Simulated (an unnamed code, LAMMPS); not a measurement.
# Settings and their price: ionic liquid MMIM+ FSI- with water at 350 K (131 atoms)

Density of this cell: 1.48 g/cm³. The cell holds 131 atoms: 25 C, 15 N, 49 H, 10 S, 22 O and 10 F. Cell: a = 11.686 Å, b = 11.686 Å, c = 11.686 Å, α = 90.0°, β = 90.0°, γ = 90.0°. 5 MMIM+, 5 FSI-, 2 H2O placed at random, at 1.48 g/cm³; overlaps pushed apart, then 10 ps at 700 K with MMFF94 bonds, angles, torsions, charges and radii (Halgren, J. Comput. Chem. 17, 490 (1996)) in harmonic and 12-6 forms; SPC/E water (Berendsen, Grigera and Straatsma, J. Phys. Chem. 91, 6269 (1987)); charges of ions scaled by 0.8. Snapshot after 30 ps at 350 K and fixed volume.

Geometry: as built.

Reference run: Kohn-Sham DFT, PBE+D4, PAW (set soft_2), plane waves (unnamed code), cutoff 420 eV, Γ point, fixed occupations.

| Item | Value |
| --- | --- |
| r.m.s. force component | 1.095 eV/Å |
| pressure | 1.615 GPa |
| gap (highest filled to lowest empty level) | 3.106 eV |
| SCF cycles | 11 |
| time | 18 s on 8 threads of Intel Xeon Platinum 8259CL at 2.50GHz (Skylake/Cascade Lake), shared host |

**Question.** The same geometry is run again with each of these changes. How far do the results move, and how long does each run take?
- dispersion D3(BJ)+ATM
- JTH PAW set (1500 eV)
- support functions high
- charge -1 (smearing 0.025 eV, spin polarised)
- cutoff 250 eV
- functional revPBE+D4
- basis.ecutwfc = "250 eV" and scf.algorithm = "direct_min"

Each row is set against the plane-wave reference (Kohn-Sham DFT, PBE+D4, PAW (set soft_2), plane waves; r.m.s. force component 1.10 eV/Å). Energies are set beside the reference only for runs with its functional, potentials and electron count. The program adds a Pulay correction for the finite basis to its stress, so pressure follows the cutoff otherwise than in a code without one. Times are for 8 threads of Intel Xeon Platinum 8259CL at 2.50GHz (Skylake/Cascade Lake), shared host. The reference's time includes grids, which some other runs skip.

```
                                                      run  Δ force, r.m.s. (meV/Å)  share of r.m.s. force (%)  Δ energy (meV/atom)  Δ pressure (GPa)  Δ gap (eV)  cycles     time  host memory (GiB)
                                                reference                        -                          -                    -                 -           -      11     18 s                2.1
                                    dispersion D3(BJ)+ATM                     22.2                       2.02                    -             0.161           0      11     12 s                2.1
                                    JTH PAW set (1500 eV)                     48.7                       4.45                    -            -0.122      0.0045      13  1.9 min                 12
                                   support functions high                     4.79                      0.437                -4.65           -0.0253     -4.0e-4      21  7.3 min                 14
            charge -1 (smearing 0.025 eV, spin polarised)                      171                       15.7                    -                 -           -      28     42 s                3.5
                                            cutoff 250 eV                      318                       29.0                  837              2.71      0.0663      12    8.1 s                1.2
                                     functional revPBE+D4                     71.0                       6.48                    -             0.411     -0.0019      11     13 s                2.1
basis.ecutwfc = "250 eV" and scf.algorithm = "direct_min"                      318                       29.0                  837              2.71      0.0663       8     21 s                1.5
```

Among the changes of functional, dispersion, potentials or spin set against this reference, functional revPBE+D4 moves the forces most, by 71 meV/Å r.m.s. (6.5 %). Among numerical settings the force difference runs from 4.8 meV/Å (support functions high) to 318 meV/Å (basis.ecutwfc = "250 eV" and scf.algorithm = "direct_min"). At 131 atoms the run with support functions high takes roughly 24 times the time of plane waves (whose run also made extra analyses, so the like-for-like ratio is larger), in 21 SCF cycles against 11. In energy the support functions at preset levels lie below plane waves at 420 eV. Their grid holds more waves than that cutoff, so part of the difference is likely the reference's own basis error. 

[Logs are printed without paths, hosts, clocks, repeated set-up lines and the standing remarks that a program may print on its own settings, such as how far it seeks lower states.]

[Hosts, paths, dates, database ids (printed as entryN), source tags and the programs' standing remarks are cut or masked in the printed files.]

[The MMFF94 radii named for the starting cell were scaled by 0.96; in molecules described by MMFF94, hydrogen bound to N, O or S took a small fixed 12-6 site in their place.]
